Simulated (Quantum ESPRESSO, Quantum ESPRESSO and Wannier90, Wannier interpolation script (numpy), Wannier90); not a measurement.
**Strain and the Hall conductivities of NbP**

How sensitive is the Hall response of NbP to the lattice?

Main program and level: Quantum ESPRESSO and Wannier90; PBE, plane waves, spinors with spin–orbit coupling; Wannier interpolation.

## 1. The starting structure

Symmetry: I4_1md, No. 109, tetragonal system. Conventional cell: a = 3.350 Å, b = 3.350 Å, c = 11.480 Å, α = 90.00°, β = 90.00°, γ = 90.00°. Nb has 6 P at 2.55 Å nearest. Nearest to P lie 6 Nb at 2.55 Å. Farther neighbours are not listed.

The cell is taken from the Materials Project. The cell comes from a database of computed structures and need not be a phase that has been made.

## 2. SCF on spinors, Quantum ESPRESSO

A spin Hall current needs spin–orbit coupling here, so the states are spinors from the start. The run fixes the density and the energy scale for the windows of the Wannier step.

scf.in

```
&control
  calculation = 'scf', prefix = 'w', outdir = './tmp', pseudo_dir = './pseudo'
/
&system
  ibrav = 0, nat = 4, ntyp = 2
  ecutwfc = 70
  occupations = 'smearing', smearing = 'fd', degauss = 0.003675
  nbnd = 71
  noncolin = .true., lspinorb = .true.
/
&electrons
  conv_thr = 1e-09, mixing_beta = 0.4, mixing_mode = 'plain', electron_maxstep = 100
/
CELL_PARAMETERS angstrom
 -1.67492325 1.67492325 5.74010818
 1.67492325 -1.67492325 5.74010818
 1.67492325 1.67492325 -5.74010818
ATOMIC_SPECIES
 Nb 1.0 Nb.upf
 P 1.0 P.upf
ATOMIC_POSITIONS crystal
 Nb 0.74988080 0.74988080 0.00000000
 Nb 0.49988080 0.99988080 0.50000000
 P 0.33274777 0.33274777 0.00000000
 P 0.08274778 0.58274778 0.50000000
K_POINTS automatic
 9 9 9 0 0 0
```

Launch:

```
> OMP_NUM_THREADS=1 mpirun -n 8 pw.x -nk 8 -in scf.in > scf.out
```

Output:

```text
[excerpt: banner, timings and solver notes left out]
Program PWSCF v.7.5 starts
     bravais-lattice index     =            0
     lattice parameter (alat)  =      11.7345  a.u.
     unit-cell volume          =     434.6768 (a.u.)^3
     number of atoms/cell      =            4
     number of atomic types    =            2
     number of electrons       =        36.00
     number of Kohn-Sham states=           71
[...]
Called by electrons:
     Called by c_bands:
     Called by *egterg:
     Called by h_psi:
                                        0.00s GPU  (     416 calls)
     General routines
     Parallel routines
=------------------------------------------------------------------------------=
   JOB DONE.
=------------------------------------------------------------------------------=
=------------------------------------------------------------------------------=
   JOB DONE.
=------------------------------------------------------------------------------=
[key lines of the parts left out:]
!    total energy              =    -277.14497871 Ry
the Fermi energy is    14.9833 ev
convergence has been achieved in   9 iterations
```

Wall time 3.9 min (8 MPI ranks of Arm Neoverse V1, shared host).

This step gave:

```
Fermi energy : 14.98 eV
```

The run, held to time reversal, converged; its Fermi energy lies at 14.98 eV on this program's zero.

## 3. Non-self-consistent run

This interface needs every point of a uniform mesh, without symmetry, and many empty states for the outer window.

nscf.in

```
&control
  calculation = 'nscf', prefix = 'w', outdir = './tmp', pseudo_dir = './pseudo', verbosity = 'low'
/
&system
  ibrav = 0, nat = 4, ntyp = 2
  ecutwfc = 70
  occupations = 'smearing', smearing = 'fd', degauss = 0.003675
  nbnd = 122
  noncolin = .true., lspinorb = .true.
  nosym = .true., noinv = .true.
/
&electrons
  conv_thr = 1e-09, mixing_beta = 0.4, mixing_mode = 'plain', electron_maxstep = 100, diago_full_acc = .true.
/
CELL_PARAMETERS angstrom
 -1.67492325 1.67492325 5.74010818
 1.67492325 -1.67492325 5.74010818
 1.67492325 1.67492325 -5.74010818
ATOMIC_SPECIES
 Nb 1.0 Nb.upf
 P 1.0 P.upf
ATOMIC_POSITIONS crystal
 Nb 0.74988080 0.74988080 0.00000000
 Nb 0.49988080 0.99988080 0.50000000
 P 0.33274777 0.33274777 0.00000000
 P 0.08274778 0.58274778 0.50000000
K_POINTS crystal
216
 0.0000000000 0.0000000000 0.0000000000 0.00462963
 0.0000000000 0.0000000000 0.1666666667 0.00462963
 0.0000000000 0.0000000000 0.3333333333 0.00462963
 ... (the rest of the uniform mesh)
```

Launch:

```
> OMP_NUM_THREADS=1 mpirun -n 8 pw.x -nk 8 -in nscf.in > nscf.out
```

Output:

```text
[excerpt: banner, timings and solver notes left out]
[banner, memory and clock lines left out]
     bravais-lattice index     =            0
     lattice parameter (alat)  =      11.7345  a.u.
     unit-cell volume          =     434.6768 (a.u.)^3
     number of atoms/cell      =            4
     number of atomic types    =            2
     number of electrons       =        36.00
     number of Kohn-Sham states=          122
     kinetic-energy cutoff     =      70.0000  Ry
     charge density cutoff     =     280.0000  Ry
[...]
The potential is recalculated from file :
     ./tmp/w.save/charge-density
     Starting wfcs are   56 randomized atomic wfcs +   66 random wfcs
     Band Structure Calculation
     c_bands:  2 eigenvalues not converged
     End of band structure calculation
     Number of k-points >= 100: set verbosity='high' to print the bands.
     the Fermi energy is    14.9402 ev
     (compare with:    14.9833 eV, computed in scf)
     XML data file, pseudopotentials, collected wavefunctions
                                        0.00s GPU  (    1549 calls)
                                        0.00s GPU  (    1549 calls)
```

Run time: 23 min. Hardware: 8 MPI ranks; 3.1 h of CPU time.

## 4. Overlaps, projections and spin matrices

Overlaps between neighbouring points give spreads and the position operator; the spin matrices serve the spin current.

pw2wan.in

```
&inputpp
  outdir = './tmp', prefix = 'w', seedname = 'w'
  write_mmn = .true., write_amn = .true., write_spn = .true., spn_formatted = .true.
/
```

Launch:

```
> OMP_NUM_THREADS=1 mpirun -n 8 pw2wannier90.x -in pw2wan.in > pw2wannier90.out
```

Output:

```text
[excerpt: banner, timings and solver notes left out]
[banner, memory and clock lines left out]
     Reading nscf_save data
     ./tmp/w.save/
     IMPORTANT: XC functional enforced from input :
     Exchange-correlation= PBE
                           (   1   4   3   4   0   0   0)
     Any further DFT definition will be discarded
     Please, verify this is what you really want
     Reading collected, re-writing distributed wavefunctions
      Spin CASE ( non-collinear )
  Wannier mode is: standalone
  -----------------
  *** Reading nnkp
  -----------------
[...]
0.000000    0.000000    1.386359  1  1  1    1.000000
[... cut ...]
  *** Compute  A projections
  Number of local k points =      216
  AMN calculated
  ---------------
  *** Compute  M
  ---------------
  Number of local k points =      216
  MMN calculated
  ------------------
  *** Compute  Spin
  ------------------
  Number of local k points =      216
  SPIN calculated
  *** Orbital terms are not computed
  *** SHC terms are not computed
  ----------------
  *** Write bands
  ----------------
  *** Plot info is not printed
  *** Parity info is not printed
  ------------
  *** Stop pp
  ------------
     Internal routines:
     Internal routines:
```

Elapsed: 2.9 min, on 8 MPI ranks; 23 min of CPU time.

## 5. Wannier90

The subspace is chosen for smoothness across the zone with the frozen states kept; with no localisation steps the functions are the projections of the trial orbitals on that subspace.

w.win

```
num_wann = 52
num_bands = 106
exclude_bands = 1-16
dis_win_max = 45.89
dis_froz_max = 17.98
dis_num_iter = 100
dis_conv_tol = 1e-7
dis_mix_ratio = 0.8
num_iter = 0
conv_tol = 1e-6
conv_window = 4
num_print_cycles = 50
guiding_centres = true
spinors = true
spn_formatted = true
write_u_matrices = true
begin projections
f=0.749881,0.749881,0.000000:s;p;d
f=0.499881,0.999881,0.500000:s;p;d
f=0.332748,0.332748,0.000000:s;p
f=0.082748,0.582748,0.500000:s;p
end projections
begin unit_cell_cart
ang
 -1.67492325 1.67492325 5.74010818
 1.67492325 -1.67492325 5.74010818
 1.67492325 1.67492325 -5.74010818
end unit_cell_cart
begin atoms_frac
Nb 0.74988080 0.74988080 0.00000000
Nb 0.49988080 0.99988080 0.50000000
P 0.33274777 0.33274777 0.00000000
P 0.08274778 0.58274778 0.50000000
end atoms_frac
mp_grid = 6 6 6
begin kpoints
 0.0000000000 0.0000000000 0.0000000000
 0.0000000000 0.0000000000 0.1666666667
 0.0000000000 0.0000000000 0.3333333333
 ... (the rest of the uniform mesh)
end kpoints
```

Launch:

```
> OMP_NUM_THREADS=1 mpirun -n 8 wannier90.x w > wannier90.out
```

Output:

```text
[excerpt: banners, tables of k-points and intermediate centres left out]
                                    SYSTEM
                                    ------
                              Lattice Vectors (Ang)
                    a_1    -1.674923   1.674923   5.740108
                    a_2     1.674923  -1.674923   5.740108
                    a_3     1.674923   1.674923  -5.740108
                   Unit Cell Volume:      64.41246  (Ang^3)
                        Reciprocal-Space Vectors (Ang^-1)
                    b_1    -0.000000   1.875664   0.547305
[...]
 All done: wannier90 exiting
```

Wannier90's subspace iteration was stopped at its cap, which is common practice; the check of the interpolation is the first test of the model.

This step gave:

- gauge-invariant spread: 54.83 Å²
- diagonal spread: 0.05738 Å²
- off-diagonal spread: 41.06 Å²
- total spread: 95.95 Å²

Interpolated by postw90 (geninterp) along a path through the zone, the model misses the run's bands near the Fermi energy by 2.7 meV r.m.s. (16 meV at most).

## 6. Sums over the zone

The spin Berry curvature peaks sharply where spin–orbit coupling splits states near the Fermi energy, so the sum is repeated on finer meshes, and a temperature smooths the occupation step.

A script takes Wannier90's subspace and gauge as they are, with no iterations of its own, and reads the exact spin matrices. Pairs of states closer than 0.02 eV are damped in the spin and orbital sums (the key broadening serves the optics alone). Meshes are rounded to multiples of the Wannier mesh, and the results are averaged over the point group, which imposes its zeros and equalities. The key l_leaves_out drops the listed p shells from the orbital operator. 

berry.in

```
seed = w
model = wannier90
reduce_mesh = true
fermi_energy = 14.98334
temperature = 300
threads = 8
electrons = 20
meshes = 18 18 18  36 36 36  54 54 54
outer_window = 2.05 45.89
frozen_window = 2.05 17.98
l_leaves_out = 2 5  # p shells of the metals
broadening = 0.2
plane = -0.0 -0.5 -0.5  0 1 0  0 0 1
plane_points = 61
node_window = 0.2
node_mesh = 10
```

Launch:

```
> python berry.py berry.in
```

Output:

```text
Wannier interpolation of Berry-phase quantities

 bands 106, functions 52, k-points 216 (6 6 6), neighbours 10
 states in the outer window: 100 to 104; frozen: 24 to 30
 subspace: Omega_I = 54.8306 A^2 [...]; least singular value of the projections 9.70e-02; [...]; share on the trial orbitals 0.9606
 total spread 95.9508 A^2
   n      centre (A)                     spread (A^2)
   1    0.0000    0.0000    8.6025     2.8991
   2    0.0000    0.0000    8.6025     2.8991
   3    0.0000    0.0000    8.7543     3.1040
   4    0.0000    0.0000    8.7543     3.1040
   5    0.0000    0.0000    8.5241     3.0700
   6    0.0000    0.0000    8.5241     3.0700
[...]
sums are averaged over 16 operations of the point group (8 with time reversal)
 Fermi level of the model for 20 electrons at 300 K: 14.9752 eV (-8 meV from the typed one)
 model ready after 33 s

 anomalous Hall conductivity at the Fermi level (S/cm)
   mesh            T = 0: yz          zx          xy    |  T: yz          zx          xy       seconds   points summed
   18   18   18          0.0         0.0         0.0  |         0.0         0.0         0.0      16.4      5832
   36   36   36          0.0         0.0         0.0  |         0.0         0.0         0.0      16.7      6480
   54   54   54          0.0         0.0         0.0  |         0.0         0.0         0.0      32.2     16200
 mesh 18 18 18: spin Hall z:xy x:yz y:zx    -261.8    -168.7    -152.6; orbital    1990.0    2171.4    2776.7; Nernst   0.000   0.000   0.000
 mesh 36 36 36: spin Hall z:xy x:yz y:zx     -39.7    -180.8    -182.5; orbital    2034.9    2170.5    2761.6; Nernst   0.000   0.000   0.000
 mesh 54 54 54: spin Hall z:xy x:yz y:zx    -135.7    -181.1    -166.8; orbital    2005.1    2168.8    2747.6; Nernst   0.000   0.000   0.000
 largest part removed by the averaging on the shifted mesh 18 18 18 (noise of model and mesh): ahc 41, shc 103, ohc 101

 at the Fermi level, T = 300 K: states below 20.000, density of states 0.186 /eV a cell
[...]
plasma energies xx yy zz (eV):    1.119    1.119    0.723
[...]
spin Hall conductivity ((hbar/e) S/cm); rows current, columns field
   x         0.0        0.0        0.0
             0.0        0.0     -181.1
             0.0      166.8        0.0
   y         0.0        0.0      181.1
             0.0        0.0        0.0
          -166.8        0.0        0.0
   z         0.0     -135.7        0.0
           135.7        0.0        0.0
             0.0        0.0        0.0
 orbital (atom-centred) Hall conductivity ((hbar/e) S/cm); rows current, columns field
   x         0.0        0.0        0.0
             0.0        0.0     2168.8
             0.0    -2747.6        0.0
   y         0.0        0.0    -2168.8
             0.0        0.0        0.0
          2747.6        0.0        0.0
   z         0.0     2005.1        0.0
         -2005.1        0.0        0.0
             0.0        0.0        0.0
 Berry curvature dipole D_ab:   0.0000  -0.0153   0.0000   0.0153   0.0000   0.0000   0.0000   0.0000   0.0000

[...]
curvature map on 61 x 61 points: largest |Omega| x y z (A^2)       41.8       41.8       36.6

 touching points of neighbouring bands within 0.2 eV: 11 found (6 s; the search isn't exhaustive)
    k (fractional)              lower band  E-EF (eV)  Chern number
  -0.0354  -0.0354  -0.1797       21       0.109 line or unresolved
  -0.0747  -0.0747   0.2890       21       0.166 line or unresolved
   0.0298   0.0298   0.1854       21       0.104 line or unresolved
   0.0597  -0.3583  -0.0597       21       0.119 line or unresolved
  -0.3583   0.0597  -0.0597       21       0.119 line or unresolved
  -0.4016   0.0406   0.4016       21       0.094 line or unresolved
   0.0406  -0.4016   0.4016       21       0.094 line or unresolved
  -0.3561   0.0607   0.3561       21       0.120 line or unresolved
   0.0607  -0.3561   0.3561       21       0.120 line or unresolved
  -0.0834   0.3062   0.0834       21       0.159 line or unresolved
   0.3062  -0.0834   0.0834       21       0.159 line or unresolved

 done after 128 s
```

Run time: 2.1 min. Hardware: 8 threads; peak memory 1.8 GiB.

The model follows the run's bands within 1.5 eV of the Fermi energy to 2.7 meV r.m.s. and 16 meV at worst, inside the 50 and 400 meV that were set as limits.

On the meshes from coarse to fine the spin Hall component z:xy at 300 K reads -262, -40 and -136 (hbar/e) S/cm. The last step changes it by about 71 %, so the sum is not converged.

T = 300 K, mesh [54, 54, 54]. The spin Hall conductivity by shift of the Fermi energy, zero at the neutral filling; values in (hbar/e) S/cm:

| shift of the Fermi energy (eV) | z:xy | x:yz | y:zx |
| --- | --- | --- | --- |
| -1.50 | -242 | 31.9 | 23.8 |
| -1.40 | -213 | 37.8 | -4.1 |
| -1.35 | -161 | 32.5 | -12.5 |
| -1.25 | -110 | 19.3 | -21.4 |
| -1.20 | -101 | 8.3 | -25.1 |
| -1.10 | -76.4 | -33.8 | -33.2 |
| -1.00 | -110 | -136 | -88 |
| -0.95 | -108 | -159 | -115 |
| -0.85 | -82.5 | -170 | -205 |
| -0.75 | -191 | -102 | -207 |
| -0.70 | -195 | -87.4 | -205 |
| -0.60 | -30.8 | -140 | -205 |
| -0.55 | 15.8 | -166 | -181 |
| -0.45 | -117 | -172 | -127 |
| -0.35 | -171 | -175 | -122 |
| -0.30 | -218 | -189 | -131 |
| -0.20 | -361 | -210 | -164 |
| -0.10 | -502 | -227 | -237 |
| -0.05 | -388 | -241 | -266 |
| 0.00 | -136 | -181 | -167 |
| 0.05 | -158 | -40.7 | 35.2 |
| 0.10 | -256 | 78.1 | 140 |
| 0.20 | -70.9 | 76.9 | 142 |
| 0.30 | 70.6 | 56.7 | 101 |
| 0.35 | 15.1 | 74 | 99.1 |
| 0.45 | 38.2 | 129 | 107 |
| 0.55 | 137 | 123 | 97 |
| 0.60 | 150 | 121 | 87.5 |
| 0.70 | 181 | 102 | 72.7 |
| 0.75 | 180 | 106 | 67.9 |
| 0.85 | 154 | 78.6 | 54.9 |
| 0.95 | 126 | 59.1 | 36.4 |
| 1.00 | 113 | 37.3 | 33.4 |
| 1.10 | 97.7 | -0.3 | -15.7 |
| 1.20 | 90.8 | -39 | -62.6 |
| 1.25 | 102 | -54.5 | -91.6 |
| 1.35 | 104 | -11.1 | -78 |
| 1.40 | 84.6 | 35.1 | -56 |
| 1.50 | 44.5 | 70.6 | -19.3 |

## 7. Self-consistent run, Quantum ESPRESSO

The cell is changed (volume strain -0.080, counted from the unstrained cell), and the chain is run anew.

The cell differs from the one that the last finished run ended in (a 6.210 → 6.039 Å, b 6.210 → 6.039 Å, c 6.210 → 6.039 Å).

scf.in, as its differences from that of step 2:

```diff
@@ -14,5 +14,5 @@
 CELL_PARAMETERS angstrom
- -1.67492325 1.67492325 5.74010818
- 1.67492325 -1.67492325 5.74010818
- 1.67492325 1.67492325 -5.74010818
+ -1.62901164 1.62901164 5.58276507
+ 1.62901164 -1.62901164 5.58276507
+ 1.62901164 1.62901164 -5.58276507
 ATOMIC_SPECIES
```

Launch:

```
> OMP_NUM_THREADS=1 mpirun -n 8 pw.x -nk 8 -in scf.in > scf.out
```

Output:

```text
[excerpt: banner, timings and solver notes left out]
[banner, memory and clock lines left out]
     bravais-lattice index     =            0
     lattice parameter (alat)  =      11.4129  a.u.
     unit-cell volume          =     399.9027 (a.u.)^3
     number of atoms/cell      =            4
     number of atomic types    =            2
     number of electrons       =        36.00
     number of Kohn-Sham states=           71
[...]
The total energy is F=E-TS. E is the sum of the following terms:
     one-electron contribution =     -31.94984135 Ry
     hartree contribution      =      37.27843709 Ry
     xc contribution           =     -61.04533053 Ry
     ewald contribution        =    -221.40935807 Ry
     convergence has been achieved in   9 iterations
     XML data file, charge density, pseudopotentials, collected wavefunctions
                                        0.00s GPU  (     461 calls)
                                        0.00s GPU  (     461 calls)
[key lines of the parts left out:]
!    total energy              =    -277.12658037 Ry
the Fermi energy is    16.5027 ev
```

It took 3.8 min on 8 MPI ranks; 30 min of CPU time.

Read from the output:

```
Fermi energy : 16.50 eV
```

The run, held to time reversal, converged; its Fermi energy lies at 16.50 eV on this program's zero.

## 8. Wannier90

Wannier90 is run for this member, with no localisation steps.

w.win, as its differences from that of step 5:

```diff
@@ -3,4 +3,4 @@
 exclude_bands = 1-16
-dis_win_max = 45.89
-dis_froz_max = 17.98
+dis_win_max = 49.1
+dis_froz_max = 19.5
 dis_num_iter = 100
@@ -24,5 +24,5 @@
 ang
- -1.67492325 1.67492325 5.74010818
- 1.67492325 -1.67492325 5.74010818
- 1.67492325 1.67492325 -5.74010818
+ -1.62901164 1.62901164 5.58276507
+ 1.62901164 -1.62901164 5.58276507
+ 1.62901164 1.62901164 -5.58276507
 end unit_cell_cart
```

Launch:

```
> OMP_NUM_THREADS=1 mpirun -n 8 wannier90.x w > wannier90.out
```

Output:

```text
[excerpt: banners, tables of k-points and intermediate centres left out]
                                    SYSTEM
                                    ------
                              Lattice Vectors (Ang)
                    a_1    -1.629012   1.629012   5.582765
                    a_2     1.629012  -1.629012   5.582765
                    a_3     1.629012   1.629012  -5.582765
                   Unit Cell Volume:      59.25946  (Ang^3)
                        Reciprocal-Space Vectors (Ang^-1)
                    b_1    -0.000000   1.928527   0.562731
[...]
 All done: wannier90 exiting
```

Wannier90's subspace iteration was stopped at its cap, which is common practice; the check of the interpolation is the first test of the model.

Numbers from this step:

```
gauge-invariant spread : 53.84 Å²
diagonal spread        : 0.06319 Å²
off-diagonal spread    : 40.80 Å²
total spread           : 94.71 Å²
```

Interpolated by postw90 (geninterp) along a path through the zone, the model misses the run's bands near the Fermi energy by 2.7 meV r.m.s. (12 meV at most).

(Continued in part 2 of 2.)

[Logs and program files are shortened in this print: banners, set-up blocks, solver, clock and traceback lines can be left out without a mark of their own.]

[Logs are printed without paths, hosts, clocks, repeated set-up lines and the standing remarks that a program may print on its own settings, such as how far it seeks lower states.]

[Hosts, paths, dates, database ids (printed as entryN), source tags and the programs' standing remarks are cut or masked in the printed files.]

[Where a cell is said to come from a database of computed structures, the database is the Materials Project.]

[Lattice constants of own cells that a recipe calls measured were typed without a cited source.]
